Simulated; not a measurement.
# GaCuCCl4O (P-1): how G0W0 depends on its starting point

One-shot GW is not self-consistent; how far does the start matter for GaCuCCl4O (P-1)?

Calculated with an electronic-structure code; G0W0 on several functionals, plane waves, PAW.

In doubt: one-shot GW on d or f shells is unsure, so the values of those runs are not to be relied on.

### 1. The structure

The cell holds 16 atoms: 2 Ga, 2 Cu, 2 C, 8 Cl and 2 O. Its edges and angles: a = 6.877 Å, b = 7.015 Å, c = 8.759 Å, α = 81.0°, β = 69.5°, γ = 85.7°. It derives from GaCuCCl4O.

Geometry: measured cell, ions relaxed with PBE. The runs that relaxed it are not among those shown.

### 2. G0W0 on LDA

G0W0 replaces the xc potential by the self-energy, built once from these orbitals. Only a window of levels is corrected, while the sums run over the empty bands that the input names. This step takes PAW set soft_1 files.

This step: G0W0 on LDA, plane waves, PAW; PAW set soft_1.

Contents of input.yaml:

```yaml
crystal:
  lattice:
    - [6.8769, 0.0, 0.0]
    - [0.522228115, 6.9960358808, 0.0]
    - [3.0741926905, 1.1449101349, 8.1219214749]
  atoms:
    - { symbol: Ga, position: [0.2081665666, 0.7574132111, 0.7643240985] }
    - { symbol: Ga, position: [0.7918334334, 0.2425867889, 0.2356759015] }
    - { symbol: Cu, position: [0.022745104, 0.7338024064, 0.2203571138] }
    - { symbol: Cu, position: [0.977254896, 0.2661975936, 0.7796428862] }
    - { symbol: C, position: [0.2827240723, 0.7757339647, 0.2143510568] }
    - { symbol: C, position: [0.7172759277, 0.2242660353, 0.7856489432] }
    - { symbol: Cl, position: [0.9210642142, 0.756937292, 0.9889027727] }
    - { symbol: Cl, position: [0.0789357858, 0.243062708, 0.0110972273] }
    - { symbol: Cl, position: [0.7852164132, 0.9565929156, 0.3873724251] }
    - { symbol: Cl, position: [0.2147835868, 0.0434070844, 0.6126275749] }
    - { symbol: Cl, position: [0.8424017929, 0.4560128272, 0.3819958627] }
    - { symbol: Cl, position: [0.1575982071, 0.5439871728, 0.6180041373] }
    - { symbol: Cl, position: [0.4876463372, 0.6931938752, 0.8219630673] }
    - { symbol: Cl, position: [0.5123536628, 0.3068061248, 0.1780369327] }
    - { symbol: O, position: [0.4396928157, 0.8115366937, 0.2184202269] }
    - { symbol: O, position: [0.5603071843, 0.1884633063, 0.7815797731] }
kpoints:
  mp_grid: { grid: [2, 2, 2] }
hamiltonian:
  xc: lda
  pseudopotentials: { kind: paw, paw: { folder: soft_1 }, xc_functional: pbe }
scf:
  occupations: { method: fixed }
gw:
  n_empty_bands: 412
  ecut_chi: 60
  qp_bands: [v4, c4]
  qp_kpoints: band_edges
  screening: { model: contour_deformation }
```

Command:

```
$ dft run input.yaml --threads 2 --pin off --max-ram 73728MiB --backend cuda --events-out ev --progress --plain --runs-dir out --devices 1 --max-vram 13GiB
```

Numbers of over 12 decimals in the logs are rounded to 6 here.

The log of the run:

```text
GPUs: using 1 of 1 available (devices: 1).
Engine: dft, x86_64-unknown-linux-gnu
Pseudopotentials: kind: paw
Pseudopotential: Ga, paw, valence charge 13, recommended cutoff 420 eV (normal), soft_1/Ga.paw
Pseudopotential: Cu, paw, valence charge 19, recommended cutoff 420 eV (normal), soft_1/Cu.paw
Pseudopotential: C, paw, valence charge 4, recommended cutoff 420 eV (normal), soft_1/C.paw
Pseudopotential: Cl, paw, valence charge 7, recommended cutoff 420 eV (normal), soft_1/Cl.paw
Pseudopotential: O, paw, valence charge 6, recommended cutoff 420 eV (normal), soft_1/O.paw
Functional definition: SPW92
  exchange = slater_x
  correlation = pw_c
device memory: the entry about to start is reckoned to put 3.4 GiB on a device that reports 47.8 GiB free (of which the cap on the GPU budget leaves the run 13.0 GiB)
GPU FFT provider: cuFFT
GPU libraries: cuBLAS 13.8.2, cuFFT 12.4.0, cuSOLVER 12.3.4
Crystal: 16 atoms, lattice volume = 390.754 Å³
Basis set: ecut = 420 eV, 7629 PW (Γ)
Bands: 86, of which v1, the nominal top of the filled ones, is band 70 counted from 1 (69 counted from 0)
Symmetry: 2 space group operations
Space group: P-1 (ITA 2), of the structure as read, at distance tolerance 7.3e-5 Å
k-points: 8
Non-local potential: Ga, projectors of the file, l = 0: 2, l = 1: 2, l = 2: 3, l = 3: 1
Non-local potential: Cu, projectors of the file, l = 0: 3, l = 1: 2, l = 2: 3, l = 3: 1
Non-local potential: C, projectors of the file, l = 0: 2, l = 1: 2, l = 2: 1
Non-local potential: Cl, projectors of the file, l = 0: 2, l = 1: 2, l = 2: 1
Non-local potential: O, projectors of the file, l = 0: 2, l = 1: 2, l = 2: 1
PAW form: soft (Blöchl's): semilocal exchange-correlation on the pseudo side does not see the compensation charge
PAW frozen core: Ga, regenerated for the run's functional, and the local potential with it (the file was generated under x = pbe(κ = 0.804, μ = 0.219515), c = pbe(β = 0.066725))
PAW frozen core: Cu, regenerated for the run's functional, and the local potential with it (the file was generated under x = pbe(κ = 0.804, μ = 0.219515), c = pbe(β = 0.066725))
PAW frozen core: C, regenerated for the run's functional, and the local potential with it (the file was generated under x = pbe(κ = 0.804, μ = 0.219515), c = pbe(β = 0.066725))
PAW frozen core: Cl, regenerated for the run's functional, and the local potential with it (the file was generated under x = pbe(κ = 0.804, μ = 0.219515), c = pbe(β = 0.066725))
PAW frozen core: O, regenerated for the run's functional, and the local potential with it (the file was generated under x = pbe(κ = 0.804, μ = 0.219515), c = pbe(β = 0.066725))
PAW one-centre angular grid: Ga, 590 points (default); XC on 64 Gauss nodes
PAW one-centre angular grid: Cu, 590 points (default); XC on 64 Gauss nodes
PAW one-centre angular grid: C, 110 points (default); XC on 64 Gauss nodes
PAW one-centre angular grid: Cl, 110 points (default); XC on 64 Gauss nodes
PAW one-centre angular grid: O, 110 points (default); XC on 64 Gauss nodes
Initial density: superposition of atomic densities (chi_scale 0.1, normalization cell, long waves kept (reshape's long-wave potential 0.29 eV rms))
Initial wavefunctions: pseudopotential atomic-orbital guess
GPU buffer pool allocated for 138240 grid points (all kernels)
GPU transforms: local potential and band sums: pruned to the plane-wave sphere, on 45×48×60
Functional: x = slater, c = lda
SCF iter   1: F=—  HF=-30493.143832 eV  |F-HF|=—  |Δ(HF+E_count)|=         —  Δρ=1.01e-1  dr2=4.44e1  ethr=3.10e-3  ⟨swp⟩=5.0  Hψ=2599  notcnv=0  defer=89
preconditioner: auto → Resta (q_TF=auto, 2.299 Å⁻¹)  ε∞=3.4  [insulator: Δε(μ)=3.365 eV  Ē_g=13.491 eV  n_scr=82 (ndim 8)  ℏωp=20.9 eV  f_vac=0.141  ε∞_Penn≈3.4]
SCF iter   2: F=—  HF=-30485.518073 eV  |F-HF|=—  |Δ(HF+E_count)|=    7.63e0  Δρ=9.47e-2  dr2=1.89e1  ethr=3.10e-3  ⟨swp⟩=4.4  Hψ=1880  notcnv=0  defer=80
SCF iter   3: F=—  HF=-30482.809780 eV  |F-HF|=—  |Δ(HF+E_count)|=    2.71e0  Δρ=3.67e-2  dr2=5.74e0  ethr=3.10e-3  ⟨swp⟩=3.5  Hψ=1635  notcnv=0  defer=104
SCF iter   4: F=—  HF=-30481.541163 eV  |F-HF|=—  |Δ(HF+E_count)|=    1.27e0  Δρ=1.75e-2  dr2=9.89e-1  ethr=3.10e-3  ⟨swp⟩=2.9  Hψ=1435  notcnv=0  defer=97
SCF iter   5: F=—  HF=-30481.393188 eV  |F-HF|=—  |Δ(HF+E_count)|=   1.48e-1  Δρ=1.32e-2  dr2=3.64e-1  ethr=7.06e-4  ⟨swp⟩=2.9  Hψ=1192  notcnv=0  defer=108
SCF iter   6: F=—  HF=-30481.404160 eV  |F-HF|=—  |Δ(HF+E_count)|=   1.10e-2  Δρ=3.09e-3  dr2=5.26e-2  ethr=2.60e-4  ⟨swp⟩=2.0  Hψ=1226  notcnv=0  defer=110
SCF iter   7: F=—  HF=-30481.392422 eV  |F-HF|=—  |Δ(HF+E_count)|=   1.17e-2  Δρ=4.20e-3  dr2=5.27e-2  ethr=3.76e-5  ⟨swp⟩=2.4  Hψ=1109  notcnv=0  defer=112
SCF iter   8: F=—  HF=-30481.386874 eV  |F-HF|=—  |Δ(HF+E_count)|=   5.55e-3  Δρ=1.29e-3  dr2=5.54e-3  ethr=3.76e-5  ⟨swp⟩=2.0  Hψ=689  notcnv=0  defer=112
SCF iter   9: F=—  HF=-30481.387008 eV  |F-HF|=—  |Δ(HF+E_count)|=   1.34e-4  Δρ=9.85e-4  dr2=2.87e-3  ethr=3.96e-6  ⟨swp⟩=2.2  Hψ=962  notcnv=0  defer=112
SCF iter  10: F=—  HF=-30481.386686 eV  |F-HF|=—  |Δ(HF+E_count)|=   3.22e-4  Δρ=2.73e-4  dr2=2.15e-4  ethr=2.05e-6  ⟨swp⟩=1.0  Hψ=792  notcnv=0  defer=110
[...]
E_local      = -22949.154289  (includes V_loc(G=0)·N_el)
  E_nonlocal   = 2047.458009
  E_hartree    = 10246.920784
  E_xc         = -1326.978220
  E_vxc        = -1488.772902  (∫ρ·V_xc dr)
  E_paw        = -12825.447043  (= ΣΔE_a)
  E_vpaw       = -2468.373939  (= ΣTr[D̂ρ^β])
  E_aug_tail   = 0.003831  (compensation charges beyond the density's cutoff)
  E_ewald      = -8127.796701
  E_core_change = 6.199728  (= ΣΔE_core)
  E_smearing   = -0.000000  (= −TS)
  E_closure    = 0.000000  (closes the sum)
  Σ components = -30481.386667   (vs F -30481.386667, Δ=0.00e0)
--- Band table (eV; the first three rows and the last of 8) ---
  k-point 0: bands = [... 66 lower, 1.0638, 1.1028, 1.2128, 1.3356, 4.3961, 4.8116, 5.0433, 5.0913, ... 12 higher]
  k-point 1: bands = [... 66 lower, 1.0660, 1.1774, 1.2325, 1.2844, 4.5520, 4.7548, 5.0036, 5.0767, ... 12 higher]
  k-point 2: bands = [... 66 lower, 0.9891, 1.0097, 1.2713, 1.3508, 4.8698, 4.9178, 5.0696, 5.1541, ... 12 higher]
  k-point 7: bands = [... 66 lower, 0.9681, 1.0569, 1.2404, 1.3048, 4.9726, 4.9943, 5.0174, 5.1162, ... 12 higher]
--- G₀W₀: contour deformation, 6 samples at zero and on the imaginary axis and 1 off it, 8 q-points, 412 empty bands' worth ---
  eigenvalues of the whole cell's RPA ε∞ on this k-mesh (on a slab, of 1 + 4πα/V) = 2.7044, 2.8369, 3.0418; static W/v taken at q = 0 is 0.348024
  gw.qp_kpoints: band_edges: 8 of 8 stored k-points solved, in 1 pass; an edge of the gap read off the rows below is read off those points alone
  `?` marks the rows in doubt; gw_qp.tsv's column doubts and the gw_qp event give each row's grounds
    ik  band        ε_KS         Σx   Σc(E_QP)       V_xc       Z   E_QP_lin       E_QP  E_QP is
     0    67      1.0638   -38.9244     6.5099   -31.2994  0.7112    -0.0841    -0.0513  root
     0    68      1.1028   -39.4634     6.6408   -31.6925  0.7097    -0.0619    -0.0273  root
     0    69      1.2128   -38.7897     6.3877   -31.2999  0.7142     0.0798     0.1108  root
     0    70      1.3356   -37.8334     6.1696   -30.5581  0.7195     0.1997     0.2299  root
     0    71      4.3961   -10.7413    -3.2865   -15.7069  0.8103     6.1140     6.0753  root
     0    72      4.8116   -11.6692    -3.3673   -16.9419  0.7919     6.7858     6.7169  root
     0    73      5.0433   -11.5669    -3.6005   -17.2535  0.7717     7.2401     7.1292  root ?
     0    74      5.0913   -11.9006    -3.6215   -17.6316  0.7682     7.3216     7.2007  root ?
     1    67      1.0660   -39.0427     6.5210   -31.4054  0.7111    -0.0830    -0.0502  root
     1    68      1.1774   -38.9773     6.4906   -31.3664  0.7130     0.0243     0.0570  root
     1    69      1.2325   -38.8993     6.4618   -31.3221  0.7132     0.0849     0.1171  root
     1    70      1.2844   -37.8491     6.1853   -30.5558  0.7187     0.1458     0.1764  root
     1    71      4.5520   -11.2119    -3.2977   -16.3185  0.8002     6.4144     6.3610  root
     1    72      4.7548   -11.2416    -3.4376   -16.5113  0.8026     6.6410     6.5870  root
     1    73      5.0036   -11.4653    -3.5478   -17.0588  0.7742     7.1564     7.0493  root ?
     1    74      5.0767   -11.9529    -3.5380   -17.5565  0.7709     7.2524     7.1422  root ?
     2    67      0.9891   -39.6997     6.6629   -31.9271  0.7075    -0.1536    -0.1206  root
     2    68      1.0097   -39.6028     6.7094   -31.7703  0.7067    -0.1480    -0.1133  root
     2    69      1.2713   -38.0500     6.2515   -30.6856  0.7179     0.1272     0.1584  root
     2    70      1.3508   -38.1021     6.2196   -30.7729  0.7190     0.2108     0.2412  root
     2    71      4.8698   -11.2918    -3.4448   -16.6699  0.7873     6.8816     6.8031  root
     2    72      4.9178   -11.8978    -3.4067   -17.2713  0.7831     6.9701     6.8845  root
     2    73      5.0696   -11.8524    -3.5677   -17.4978  0.7726     7.2556     7.1473  root ?
     2    74      5.1541   -12.2767    -3.5867   -17.9712  0.7676     7.3825     7.2618  root ?
     3    67      1.0013   -40.4174     6.9325   -32.3388  0.7039    -0.1816    -0.1448  root
     3    68      1.0598   -38.5816     6.3393   -31.1561  0.7134    -0.0564    -0.0264  root
     3    69      1.2710   -38.2475     6.3110   -30.8190  0.7165     0.1216     0.1534  root
     3    70      1.3330   -37.7020     6.1529   -30.4395  0.7200     0.1931     0.2234  root
     3    71      4.8111   -11.3990    -3.4217   -16.7550  0.7890     6.8211     6.7453  root
     3    72      4.9348   -11.3187    -3.4957   -16.8156  0.7788     7.0316     6.9359  root
     3    73      5.1184   -12.0091    -3.5378   -17.5868  0.7743     7.2624     7.1583  root ?
     3    74      5.1352   -12.0791    -3.6127   -17.8001  0.7685     7.3631     7.2434  root ?
[...]
4    73      5.0221   -11.8287    -3.5314   -17.4135  0.7741     7.1799     7.0755  root ?
     4    74      5.0838   -11.9758    -3.5529   -17.5990  0.7712     7.2647     7.1541  root ?
[...]
5    74      5.0091   -11.9339    -3.5047   -17.5062  0.7717     7.1842     7.0766  root ?
[...]
6    69      1.2947   -38.0580     6.2616   -30.6825  0.7178     0.1496     0.1809  root
     6    70      1.2989   -38.2089     6.2813   -30.8144  0.7174     0.1545     0.1857  root
     6    71      4.9838   -11.6420    -3.5332   -17.2275  0.7732     7.1447     7.0361  root ?
     6    72      5.0026   -11.7733    -3.4878   -17.2865  0.7787     7.1267     7.0280  root
     6    73      5.0617   -12.1484    -3.5198   -17.7317  0.7710     7.2336     7.1251  root ?
     6    74      5.0845   -12.1621    -3.5186   -17.7442  0.7721     7.2552     7.1479  root ?
     7    67      0.9681   -39.8409     6.8009   -31.9078  0.7052    -0.1996    -0.1640  root
     7    68      1.0569   -38.8464     6.4003   -31.3579  0.7124    -0.0616    -0.0312  root
     7    69      1.2404   -38.5933     6.3919   -31.0832  0.7150     0.0899     0.1222  root
     7    70      1.3048   -38.0471     6.2557   -30.6795  0.7179     0.1618     0.1929  root
     7    71      4.9726   -11.9176    -3.5256   -17.4756  0.7776     7.1049     7.0050  root
     7    72      4.9943   -11.6734    -3.5019   -17.2144  0.7767     7.1365     7.0333  root ?
     7    73      5.0174   -11.6627    -3.5132   -17.2297  0.7739     7.1754     7.0712  root ?
     7    74      5.1162   -12.1606    -3.5638   -17.7901  0.7725     7.2906     7.1819  root ?
[key lines of the parts left out:]
SCF converged after 14 iterations
Free energy (F): -30481.386667 eV
Fermi energy:    1.350759 eV
```

Wall time 31 s (1 × NVIDIA H100 80GB HBM3 (shared by 6 runs) with 2 threads of AMD EPYC 7R13 (Zen 3), shared host); peak memory 2 GiB; 45 s of CPU time.

Numbers from this step:

* bands summed: 482
* RPA ε∞ on this mesh (eigenvalues): 2.704, 2.837, 3.042
* plane waves in the screening matrix: 421
* q-points in the mesh: 8
* G0W0 gap on the mesh: 5.834 eV
* k of the valence top: 0, -0.5, 0
* k of the conduction bottom: 0, 0, 0
* starting gap on the mesh: 3.045 eV
* Z at the valence top: 0.7190
* Z at the conduction bottom: 0.8103
* least direct G0W0 gap on the computed points: 5.845 eV

The gap on the mesh goes from 3.05 eV to 5.83 eV, a correction of +2.79 eV. Between the two edge states, bare exchange in place of the xc potential would open the gap by 12.29 eV, and correlation takes back 9.51 eV.

(Part 1 of 2 ends here.)

[Paths, hosts, dates, memory and timing lines, banners, echoed tables and standing remarks are left out of the program output.]

[Logs are printed without paths, hosts, clocks, repeated set-up lines and the standing remarks that a program may print on its own settings, such as how far it seeks lower states.]

[Runs of the session that timed out or met a known fault of the program may be left out.]

[Cells called generated may have been cut or substituted from an entry of the Crystallography Open Database or the Materials Project.]

[Hosts, paths, dates, database ids (printed as entryN), source tags and the programs' standing remarks are cut or masked in the printed files.]
